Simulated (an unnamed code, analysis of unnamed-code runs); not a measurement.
# Li6Br3N (P2_1/c), nudged elastic band: V_Br hop (3.8 Å) (q = 0), part 5 of 5

Wanted: path and barrier of a jump of Br in Li6Br3N (P2_1/c) at charge 0. The case: V_Br hop (3.8 Å), in a cell of 40 host atoms with 1 Br taken out.

unnamed code; plane-wave PAW DFT, PBEsol; nudged elastic band between two relaxed defect structures.

So far, barrier forward (eV): step 4 (nudged elastic band, charge 0, PBEsol) 0.702; step 6 (barrier from single points, PBEsol, denser k-mesh) 0.711; step 8 (barrier from single points, r2SCAN) 0.909.

## 10. Band with another choice: no climbing image

Without a climbing image no image has to sit on the top of the path, so the highest one tends to lie under it.

This step: plane-wave PAW DFT, PBEsol; nudged elastic band between two relaxed defect structures.

q0_M1.try0/input.yaml reads:

```yaml
crystal:
  lattice:
    - [6.16672471, 6.29991558, -0.01161901]
    - [-6.16672471, 6.29991558, 0.01161901]
    - [-6.12768378, 0.0, 8.88140991]
  atoms:
    - { symbol: Li, position: [0.36124536, 0.06900846, 0.7007036] }
    - { symbol: Li, position: [0.86717631, 0.5693263, 0.69842625] }
    - { symbol: Li, position: [0.01594914, 0.81252604, 0.95737935] }
    - { symbol: Li, position: [0.51702304, 0.31022954, 0.95874743] }
    - { symbol: Li, position: [0.47975709, 0.68877051, 0.04096603] }
    - { symbol: Li, position: [0.98572477, 0.18963693, 0.04277876] }
    - { symbol: Li, position: [0.44626878, 0.21345987, 0.47369927] }
    - { symbol: Li, position: [0.94702314, 0.73293164, 0.4667372] }
    - { symbol: Li, position: [0.05395542, 0.28507316, 0.52727995] }
    - { symbol: Li, position: [0.55337305, 0.76751214, 0.53278548] }
    - { symbol: Li, position: [0.34032369, 0.42120214, 0.08084466] }
    - { symbol: Li, position: [0.84021328, 0.92700744, 0.07777609] }
    - { symbol: Li, position: [0.31705489, 0.61653249, 0.80445789] }
    - { symbol: Li, position: [0.81346358, 0.12261108, 0.80004401] }
    - { symbol: Li, position: [0.32320961, 0.41638349, 0.56950723] }
    - { symbol: Li, position: [0.81930726, 0.91333217, 0.575335] }
    - { symbol: Li, position: [0.13881522, 0.42939226, 0.29998012] }
    - { symbol: Li, position: [0.63301759, 0.93157415, 0.30114757] }
    - { symbol: Li, position: [0.18251804, 0.88235264, 0.19533213] }
    - { symbol: Li, position: [0.68612535, 0.37971643, 0.20014207] }
    - { symbol: Li, position: [0.15937652, 0.07796752, 0.91903946] }
    - { symbol: Li, position: [0.65935406, 0.57472156, 0.92250267] }
    - { symbol: Li, position: [0.17671019, 0.08203693, 0.43123198] }
    - { symbol: Li, position: [0.68135423, 0.58750886, 0.42404085] }
    - { symbol: Br, position: [0.35636219, 0.10251411, 0.2632605] }
    - { symbol: Br, position: [0.86538337, 0.61225629, 0.2586685] }
    - { symbol: Br, position: [0.14303653, 0.39702029, 0.73676915] }
    - { symbol: Br, position: [0.63591941, 0.88835092, 0.74141391] }
    - { symbol: Br, position: [0.13396056, 0.8862355, 0.75369576] }
    - { symbol: Br, position: [0.62837265, 0.3971075, 0.74959459] }
    - { symbol: Br, position: [0.36636979, 0.61298362, 0.24767433] }
    - { symbol: Br, position: [0.87066619, 0.10489184, 0.24942318] }
    - { symbol: Br, position: [0.00078999, 0.49996917, -0.00063509] }
    - { symbol: Br, position: [0.49919131, 0.00037551, 0.00048271] }
    - { symbol: Br, position: [0.74998947, 0.25018847, 0.49987431] }
    - { symbol: "N", position: [0.25002235, 0.24921903, 0.50040175] }
    - { symbol: "N", position: [0.7502214, 0.75044127, 0.49974492] }
    - { symbol: "N", position: [-0.00109474, 0.00364067, -0.00308726] }
    - { symbol: "N", position: [0.50061278, 0.49698317, 0.00308509] }
basis:
  ecutwfc: 420
  xc_grid: 2
hamiltonian:
  xc: pbesol
kpoints:
  mp_grid: { grid: [1, 1, 1], shift: [0.25, 0.25, 0.25] }
magnetization:
  spin_polarized: true
  initial_magnetization: 1
  spin_locking: { lock_magnetization: hard }
scf:
  occupations: { method: fixed }
  max_iter: 60
output:
  forces: true
neb:
  images: 3
  f_tol: 0.05
  climbing: false
  initial_path: idpp
  max_iterations: 30
  order_check: false
  final_atoms:
    - { symbol: Li, position: [0.34930887, 0.06721197, 0.69564004] }
    - { symbol: Li, position: [0.86486843, 0.57813256, 0.69514982] }
    - { symbol: Li, position: [0.03723461, 0.80865041, 0.97301018] }
    - { symbol: Li, position: [0.51025235, 0.31171751, 0.95183602] }
    - { symbol: Li, position: [0.49735558, 0.68195934, 0.04944936] }
    - { symbol: Li, position: [0.94699106, 0.19876106, 0.02901927] }
[... 10 lines left out ...]
    - { symbol: Li, position: [0.13380975, 0.42939544, 0.29446865] }
    - { symbol: Li, position: [0.63071907, 0.93804012, 0.29298135] }
    - { symbol: Li, position: [0.16794681, 0.89230151, 0.20302154] }
    - { symbol: Li, position: [0.69469847, 0.36771844, 0.19668345] }
    - { symbol: Li, position: [0.15902679, 0.08711671, 0.93384906] }
    - { symbol: Li, position: [0.66119292, 0.57144146, 0.91872884] }
    - { symbol: Li, position: [0.15307052, 0.09172484, 0.41782582] }
    - { symbol: Li, position: [0.67009594, 0.59107511, 0.42355984] }
    - { symbol: Br, position: [0.36059603, 0.11224917, 0.25532763] }
    - { symbol: Br, position: [0.86029465, 0.61183517, 0.2558646] }
    - { symbol: Br, position: [0.13692512, 0.3895792, 0.74011786] }
    - { symbol: Br, position: [0.62739774, 0.89136622, 0.73823308] }
    - { symbol: Br, position: [0.12938419, 0.88463735, 0.75850602] }
    - { symbol: Br, position: [0.63497602, 0.3951752, 0.74863899] }
    - { symbol: Br, position: [0.35726162, 0.6230097, 0.23893575] }
    - { symbol: Br, position: [1.24474082, -0.24397745, 0.49900695] }
    - { symbol: Br, position: [-0.0015586, 0.5023771, -0.00261641] }
    - { symbol: Br, position: [0.49950482, 0.00050574, -0.00042136] }
    - { symbol: Br, position: [0.74295842, 0.25312721, 0.49357472] }
    - { symbol: "N", position: [0.24239512, 0.24948933, 0.49558537] }
    - { symbol: "N", position: [0.74840376, 0.75790867, 0.4934024] }
    - { symbol: "N", position: [-0.00880268, 0.00455175, 0.00015043] }
    - { symbol: "N", position: [0.50449402, 0.49555259, 0.00191366] }
```

The run is started by

```
$ dft run input.yaml --threads 4 --pin off --max-ram 7536MiB --backend cpu --events-out ev --progress --plain --runs-dir out
```

Numbers of over 12 decimals in the logs are rounded to 6 here.

The log of the run:

```text
[...]
parallel-image band execution: 3 concurrent image workers
NEB image 0
Crystal: 39 atoms, lattice volume = 689.186 Å³
Basis set: ecut = 420 eV, 13477 PW (Γ), exchange–correlation on 120×120×150 points (8 copies of the dense FFT grid, shifted against one another)
Bands: 124, of which v1, the nominal top of the filled ones, is band 85 counted from 1 (84 counted from 0)
Symmetry: 1 space group operations
k-points: 1
[...]
Starting moments: Σ|m| = 1 μB on 39 of 39 sites
[...]
SCF iter   1: F=—  HF=-36559.472598 eV  |F-HF|=—  |Δ(HF+E_count)|=         —  Δρ=3.90e-2 (↑3.72e-2 ↓3.90e-2)  dr2=9.62e1  dr2_m=4.29e-2  M=1.000 μB ∫|m|=1.003 μB  β_m=0.30  ethr=3.10e-3  ⟨swp⟩=6.0  Hψ=828  notcnv=0  defer=72
[...]
SCF iter  12: F=-36527.172316 eV  HF=-36527.172316 eV  |F-HF|=4.74e-9  |Δ(HF+E_count)|=   1.03e-7  Δρ=7.02e-7 (↑6.77e-7 ↓7.02e-7)  dr2=1.49e-8  dr2_m=8.51e-11  M=1.000 μB ∫|m|=1.030 μB  ethr=5.92e-11  ⟨swp⟩=3.0  Hψ=826  notcnv=0
SCF 1 converged in 12 iterations: F = -36527.172316 eV  dr2 = 1.49e-8
[...]
NEB image 4
[...]
SCF 2 converged in 13 iterations: F = -36527.250125 eV  dr2 = 1.51e-9
[...]
NEB end point (image 0): max|allowed force component| = 6.057e-3 eV/Å (the criterion of neb.relax_end_points is 1.000e-2)
NEB end point (image 4): max|allowed force component| = 3.450e-3 eV/Å (the criterion of neb.relax_end_points is 1.000e-2)
NEB image 1
[...]
highest-image geometry (image 2):
  cell:  # Å, volume = 689.1857 Å³
    - [6.16672471, 6.29991558, -0.01161901]
    - [-6.16672471, 6.29991558, 0.01161901]
    - [-6.12768378, 0.0, 8.88140991]
  atoms:
    - { symbol: Li, position: [0.350775, 0.066017, 0.690041] }
    - { symbol: Li, position: [0.865741, 0.603102, 0.709207] }
    - { symbol: Li, position: [0.024627, 0.815390, 0.951220] }
    - { symbol: Li, position: [0.517762, 0.300933, 0.968975] }
    - { symbol: Li, position: [0.510807, 0.667881, 0.070821] }
    - { symbol: Li, position: [0.945630, 0.201671, 0.013950] }
    - { symbol: Li, position: [0.448056, 0.232932, 0.468643] }
    - { symbol: Li, position: [0.923294, 0.672726, 0.468672] }
[...]
- { symbol: Li, position: [0.142735, 0.092119, 0.898372] }
    - { symbol: Li, position: [0.666462, 0.560463, 0.939624] }
    - { symbol: Li, position: [0.170498, 0.127237, 0.398023] }
    - { symbol: Li, position: [0.645725, 0.567229, 0.477479] }
    - { symbol: Br, position: [0.372665, 0.099453, 0.273485] }
    - { symbol: Br, position: [0.851246, 0.597309, 0.246272] }
    - { symbol: Br, position: [0.145459, 0.414036, 0.725404] }
    - { symbol: Br, position: [0.621075, 0.874911, 0.753389] }
    - { symbol: Br, position: [0.133456, 0.885373, 0.748033] }
    - { symbol: Br, position: [0.633013, 0.403046, 0.751715] }
    - { symbol: Br, position: [0.363088, 0.627631, 0.252008] }
    - { symbol: Br, position: [1.024283, -0.080460, 0.345147] }
    - { symbol: Br, position: [0.013781, 0.494552, 0.006043] }
    - { symbol: Br, position: [0.494873, -0.000683, -0.001940] }
    - { symbol: Br, position: [0.752476, 0.245835, 0.507616] }
    - { symbol: N, position: [0.252150, 0.262293, 0.496840] }
    - { symbol: N, position: [0.745999, 0.749678, 0.499950] }
    - { symbol: N, position: [-0.010729, 0.009891, -0.018091] }
    - { symbol: N, position: [0.504739, 0.484809, 0.017253] }
[key lines of the parts left out:]
SCF converged after 9 iterations
Magnetization: 1.0000 μB (85.0000 up, 84.0000 down)
Free energy (F): -36526.470593 eV
Fermi energy:    4.980432 (↑ 4.980432, ↓ 2.948977) eV
```

Elapsed: 5.1 min, on 4 threads of Arm Neoverse V2, shared host; peak memory 2.9 GiB; 15 min of CPU time.

The run converged with other settings, drawn as a test and not checked for convergence; the results below rest on the first set.

What was changed: no climbing image.

Its highest image lies 0.70 eV above the start; the sound band gave 0.70 eV.

Here the change did no harm: 0.702 eV against the band's 0.702 eV.

## 11. What came out

```
barrier forward                                   : 0.70 eV
barrier backward                                  : 0.78 eV
end less start                                    : -0.08 eV
hop length                                        : 3.67 Å
band iterations, as the log counts them           : 16
barrier from single points, PBEsol, denser k-mesh : 0.71 eV
barrier from single points, r2SCAN                : 0.91 eV
```

**Reading.** The top of the band lies 0.70 eV above the start and 0.78 eV above the end. With an assumed prefactor of 1e13 per second it gives one hop a second along this one path at about 270 K; whether such hops link up through the crystal wasn't checked. At the top Br32 stands 2.39 Å from its nearest Li, 0.18 Å closer than at the start. Across functionals on this path (PBEsol 0.702 and r2SCAN 0.909 eV) the forward values spread by 0.207 eV. The order of the top as a saddle was not checked for all atoms, so a bent path could be lower. What this leaves open: one k-point off the zone centre stands for the whole zone; periodic copies of the defect are only 8.8 Å apart; PBEsol makes the gap too small and tends to spread out bound carriers.

[Logs are printed without paths, hosts, clocks, repeated set-up lines and the standing remarks that a program may print on its own settings, such as how far it seeks lower states.]

[Hosts, paths, dates, database ids (printed as entryN), source tags and the programs' standing remarks are cut or masked in the printed files.]
